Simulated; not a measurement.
# Direct or indirect: AlAs (F-43m)

```
CELL_PARAMETERS angstrom
0.00000 2.83040 2.83040
2.83040 0.00000 2.83040
2.83040 2.83040 0.00000
ATOMIC_POSITIONS crystal
As 0.75000 0.75000 0.75000
Al 0.00000 0.00000 0.00000
```

Method: PBE, independent particles, without spin-orbit coupling, line width 0.1 eV (Gaussian). The band structure gives a fundamental gap of 1.44 eV. The spectrum of vertical transitions near the edge:

```
E (eV)  Im ε, E ∥ xyz
  0.96           0.00
  1.08           0.00
  1.20           0.00
  1.32           0.00
  1.44           0.00
  1.56           0.00
  1.68           0.00
  1.80           0.00
  1.92           0.01
  2.04           0.13
  2.16           0.42
  2.28           0.66
  2.40           0.83
  2.52           0.98
  2.64           1.19
  2.76           1.42
  2.88           2.22
  3.00           6.22
  3.12          11.24
  3.24          11.83
  3.36          11.24
```

(1) Is the gap direct or indirect, and about where do vertical transitions set in?

Results:

(1) Indirect, by the band path, whose least direct gap is 2.05 eV. The curves fit this: they stay near zero above 1.44 eV and rise only from about 2.1 eV, though a forbidden direct transition would look alike. Lines are broadened by 0.1 eV, which spreads the edge, and phonons, which would give weak absorption from the fundamental gap up, are left out.

Measured cost of the runs behind these results (PBE, AlAs, 2 atoms, k-mesh 7×7×7, cutoff 420 eV), all on 4 threads of Arm Neoverse V1, shared host:

| run | dense mesh | wall time |
| --- | --- | --- |
| SCF and bands | – | 0.99 s |
| SCF and optical response | 8×8×8 | 4.6 s |

[Logs are printed without paths, hosts, clocks, repeated set-up lines and the standing remarks that a program may print on its own settings, such as how far it seeks lower states.]
